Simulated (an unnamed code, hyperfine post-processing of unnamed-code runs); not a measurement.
# Fermi-contact shifts in LiNiPO4, part 2 of 2

Wanted: contact shifts and dipolar anisotropies of 7Li, 31P and 17O in paramagnetic LiNiPO4 at 298 K.

DFT, PBEsol+U, plane-wave PAW, default files, collinear spin, scalar-relativistic.

So far. Step 2 (The ferromagnetic state): Spin density in the ac plane at fractional y = 0.301, with atoms of Ni and P and O and Li within 0.2 Å of it.

## 3. Spin flips

Above the ordering point the moments are not free: their couplings set the Weiss constant, which scales every shift. Reversing one ion measures these couplings, and shows at once how much of each shift that ion sends.

input.yaml reads:

```yaml
crystal:
  lattice:
    - [8.9005223463, 0.0, 0.0]
    - [0.0, 5.0056120013, 0.0]
    - [-2.6488544294, 0.0, 7.8623122766]
  atoms:
    - { symbol: Ni, position: [0.7664210662, 0.1561199658, 0.5285210581], spin: -1.7 }
    - { symbol: Ni, position: [0.7664210662, 0.8438800342, 0.0285210581], spin: 1.7 }
    - { symbol: Ni, position: [0.2655896237, 0.3157282235, 0.1585648103], spin: 1.7 }
    - { symbol: Ni, position: [0.2655896237, 0.6842717765, 0.6585648103], spin: 1.7 }
    - { symbol: P, position: [0.6314923728, 0.3206950198, 0.141908295] }
    - { symbol: P, position: [0.6314923728, 0.6793049802, 0.641908295] }
    - { symbol: P, position: [0.1336396457, 0.8089112677, 0.264222004] }
    - { symbol: P, position: [0.1336396457, 0.1910887323, 0.764222004] }
    - { symbol: O, position: [0.9867877142, 0.724891138, 0.1136849668] }
    - { symbol: O, position: [0.9867877142, 0.275108862, 0.6136849668] }
    - { symbol: O, position: [0.6215518597, 0.6270680943, 0.1133604667] }
    - { symbol: O, position: [0.6215518597, 0.3729319057, 0.6133604667] }
    - { symbol: O, position: [0.4815370522, 0.2201895982, 0.179956019] }
    - { symbol: O, position: [0.4815370522, 0.7798104018, 0.679956019] }
    - { symbol: O, position: [0.7767389004, 0.2382099363, 0.2964011872] }
    - { symbol: O, position: [0.7767389004, 0.7617900637, 0.7964011872] }
    - { symbol: O, position: [0.2821096501, 0.6991551314, 0.2240947748] }
    - { symbol: O, position: [0.2821096501, 0.3008448686, 0.7240947748] }
    - { symbol: O, position: [0.1454672391, 0.1167573954, 0.285282471] }
    - { symbol: O, position: [0.1454672391, 0.8832426046, 0.785282471] }
    - { symbol: O, position: [0.6455862986, 0.8213870945, 0.4812073611] }
    - { symbol: O, position: [0.6455862986, 0.1786129055, 0.9812073611] }
    - { symbol: O, position: [0.117651563, 0.6791501066, 0.4271426561] }
    - { symbol: O, position: [0.117651563, 0.3208498934, 0.9271426561] }
    - { symbol: Li, position: [0.5006013692, 0.8243389609, 0.2477798321] }
    - { symbol: Li, position: [0.5006013692, 0.1756610391, 0.7477798321] }
    - { symbol: Li, position: [0.006316645, 0.3351327465, 0.3842520979] }
    - { symbol: Li, position: [0.006316645, 0.6648672535, 0.8842520979] }
magnetization:
  spin_polarized: true
kpoints:
  mp_grid: { grid: [3, 4, 3] }
scf:
  lower_state_search: "off"
  occupations: { method: fermi_dirac, width: 0.02 }
hamiltonian:
  xc: pbesol
  hubbard: [{ species: Ni, l: d, u_eff: 5 }]
output:
  efg:
    contact_densities: true
    quadrupole_moments_barn: { Ni: 0.162, O: -0.02558, Li: -0.0401 }
  forces: false
```

Run with:

```
$ dft run input.yaml --threads 4 --pin off --max-ram 16384MiB --backend cpu --events-out ev --progress --plain --runs-dir out
```

The program printed:

```text
[a pick of lines, long numbers rounded; other set-up, energy and force rows are left out]
[...]
atom   1  Ni V_zz =    +8.759651   η = 0.8116   by run symmetry: allowed   C_q = +34.3128 MHz
[...]
atom   2  Ni V_zz =    +8.746970   η = 0.8140   by run symmetry: allowed   C_q = +34.2631 MHz
[...]
atom   3  Ni V_zz =    +7.949658   η = 0.1725   by run symmetry: allowed   C_q = +31.1399 MHz
[...]
atom   4  Ni V_zz =    +7.927456   η = 0.1746   by run symmetry: allowed   C_q = +31.0530 MHz
[...]
atom   5  P  V_zz =    +0.695749   η = 0.6225   by run symmetry: allowed
[...]
atom   6  P  V_zz =    +0.697661   η = 0.6204   by run symmetry: allowed
[...]
atom   7  P  V_zz =    -0.659773   η = 0.6307   by run symmetry: allowed
[...]
atom   8  P  V_zz =    -0.658873   η = 0.6278   by run symmetry: allowed
[...]
atom   9  O  V_zz =    +9.321077   η = 0.2173   by run symmetry: allowed   C_q = -5.7653 MHz
[...]
atom  14  O  V_zz =    +9.545130   η = 0.4133   by run symmetry: allowed   C_q = -5.9039 MHz
[...]
atom  15  O  V_zz =    +8.690763   η = 0.4644   by run symmetry: allowed   C_q = -5.3754 MHz
[...]
atom  16  O  V_zz =    +8.699233   η = 0.4632   by run symmetry: allowed   C_q = -5.3807 MHz
[...]
atom  21  O  V_zz =    +8.444865   η = 0.5962   by run symmetry: allowed   C_q = -5.2233 MHz
[...]
atom  22  O  V_zz =    +8.444800   η = 0.5956   by run symmetry: allowed   C_q = -5.2233 MHz
[...]
atom  23  O  V_zz =    +9.234632   η = 0.4731   by run symmetry: allowed   C_q = -5.7118 MHz
[...]
atom  24  O  V_zz =    +9.235940   η = 0.4735   by run symmetry: allowed   C_q = -5.7126 MHz
[...]
atom  25  Li V_zz =    +0.076424   η = 0.4577   by run symmetry: allowed   C_q = -0.0741 MHz
[...]
atom  26  Li V_zz =    +0.076466   η = 0.4579   by run symmetry: allowed   C_q = -0.0741 MHz
[...]
atom  27  Li V_zz =    +0.129974   η = 0.2175   by run symmetry: allowed   C_q = -0.1260 MHz
[...]
atom  28  Li V_zz =    +0.129948   η = 0.2176   by run symmetry: allowed   C_q = -0.1260 MHz
[...]
Occupation matrices written to <dir>
```

It took 2.4 min on 4 threads of Arm Neoverse V2, shared host; peak memory 2.3 GiB; 9 min of CPU time.

The parallel state has -35972.7017 eV at zero smearing. Each flip reverses one ion with all its periodic images. It gives an energy and, by half the change of the contact field, the share of that set of ions in each shift at 298 K (ppm; atoms of one site can get unlike shares):

| atom reversed | energy (eV) | change (meV) | Li(1) | Li(2) | P(1) | P(2) | O(1) | O(2) | O(3) |
| --- | --- | --- | --- | --- | --- | --- | --- | --- | --- |
| Ni1 | -35972.7034 | -1.7 | -14 / 79 | -4.1 / -3.0 | 325 / 909 | -5.9 / 2170 | 5.4 / 7060 | 26 / 9190 | -69 / 363 |
| Ni3 | -35972.7022 | -0.5 | -1.5 / 14 | 3.0 / 77 | -840 / 5.4 | 915 / 1340 | -62 / 559 | -12 / 27 | 5.9 / 978 |

In mean-field theory Θ = ΔE (S + 1) / (6 S k_B), as a plain mean over the flips, not weighted by how often each ion occurs: Θ = -4 K. Couplings between an ion and its own images are missing, and in this cell images lie no farther than 1.2 times the shortest distance between magnetic ions, so couplings that may matter are lost and this Θ is not relied on. Θ = 0 is used for the shifts.

## 4. The ladder of functionals

Spin transfer to the ligands hangs on how far the functional delocalises the open shell, so other levels show how much the fields depend on it.

Contact fields (T) with all moments parallel; times on 4 threads of Arm Neoverse V2, shared host.

| level | moment (μB) | time | Li(1) | Li(2) | P(1) | P(2) | O(1) | O(2) |
| --- | --- | --- | --- | --- | --- | --- | --- | --- |
| PBEsol +U Ni 5 eV | 8.00 | 2.1 min | 0.0257 | 0.0241 | 0.133 | 1.47 | 2.51 | 3.07 |
| PBEsol +U Ni 4 eV | 8.00 | 93 s | 0.0301 | 0.0278 | 0.0780 | 1.46 | 2.66 | 3.27 |
| LDA +U Ni 6.2 eV | 8.00 | 1.9 min | 0.0197 | 0.0219 | 0.0675 | 1.39 | 2.39 | 2.92 |

## 5. Shifts at temperature

The shift is δ = B · g μB (S + 1) / (3 k_B (T − Θ)) with g = 2; at 298 K and Θ = 0 K one tesla gives 3005 ppm. The anisotropy is a sum over point dipoles on the Ni ions, scaled alike; on atoms bound to Ni, spin in their own p shell adds an anisotropy that this leaves out.

```csv
site,nucleus,δ_iso (ppm),reduced anisotropy (ppm),asymmetry
Li(1),7Li,77,-217,0.96
Li(2),7Li,73,344,0.84
P(1),31P,400,-197,0.29
P(2),31P,4420,152,0.52
O(1),17O,7560,1590,0.09
O(2),17O,9230,1410,0.05
O(3),17O,1270,1550,0.15
O(4),17O,10300,1370,0.24
O(5),17O,7910,1480,0.13
O(6),17O,4270,1310,0.11
O(7),17O,5640,1410,0.03
O(8),17O,10500,1410,0.15
```

The reduced anisotropy is δ_zz − δ_iso, with zz the principal value farthest from δ_iso. The Weiss constant adds its own doubt: exchange couplings from semilocal functionals with a U can miss even their sign, and a Θ lower by 100 K would lower every shift by 25 %.

7Li MAS at 4.7 T (77.8 MHz), 30 kHz, 298 K; contact and dipolar shift alone, no orbital or quadrupolar part; lines under 1.5 % of the strongest are left out. NMR lines, with heights relative to the strongest:

```
position (ppm)         label  intensity
        -313.1      Li(2) -1        6.5
        -308.5      Li(1) -1        2.8
          72.6  Li(2) centre         92
          77.3  Li(1) centre        100
         458.3      Li(2) +1        6.1
         463.0      Li(1) +1        2.8
```

31P MAS at 4.7 T (81.1 MHz), 30 kHz, 298 K; contact and dipolar shift alone, no orbital or quadrupolar part; lines under 1.5 % of the strongest are left out. NMR lines, with heights relative to the strongest:

```
position (ppm)        label  intensity
          29.6      P(1) -1        1.8
         399.6  P(1) centre         98
         769.6      P(1) +1        2.1
        4417.0  P(2) centre        100
```

## 6. Results

| Item | Value |
| --- | --- |
| spin of Ni | 1.00 |
| Weiss constant, mean field (rough, not used) | -4 K |
| 7Li contact shift at 298 K, Θ = 0 K | 77, 73 ppm |
| 31P contact shift at 298 K, Θ = 0 K | 400, 4420 ppm |
| 17O contact shift at 298 K, Θ = 0 K | 7560, 9230, 1270, 10300, 7910, 4270, 5640, 10500 ppm |

What this shows: At 298 K the Ni moments shift 7Li on Li(1) by 77 ppm, 7Li on Li(2) by 73 ppm, 31P on P(1) by 400 ppm, 31P on P(2) by 4420 ppm, 17O on O(1) by 7560 ppm and 17O on O(2) by 9230 ppm, scaled with a pure Curie law. No measured Weiss constant is at hand, and the one from single flips is too rough to scale with, so the shifts are given for a pure Curie law; each 30 K of Θ would move them by about 10 %. Over the levels shown that keep the moment, the field at Li(1) runs from 0.0197 T (LDA +U Ni 6.2 eV) to 0.0301 T (PBEsol +U Ni 4 eV). 1 further run of this session (trial settings, or flips that did not finish) is not shown. All this holds only well above the ordering temperature and the strongest exchange, neither of which is computed. The orbital (chemical) shift and the pseudocontact shift from g anisotropy are not included. For anions bound to the magnetic ion the point-dipole anisotropy lacks the spin in their own p orbitals, and their lines are broad and relax fast. On O(3) total and valence fields differ by over a quarter of the total (by up to 1.4 times the total); that core part hangs on the functional and on the program's treatment of the cores, and where it exceeds the total neither size nor sign of the shift is settled. The dipole sum is for a spherical crystallite; bulk susceptibility, which broadens real lines, and quadrupolar couplings are left out.

[Logs are printed without paths, hosts, clocks, repeated set-up lines and the standing remarks that a program may print on its own settings, such as how far it seeks lower states.]

[Hosts, paths, dates, database ids (printed as entryN), source tags and the programs' standing remarks are cut or masked in the printed files.]
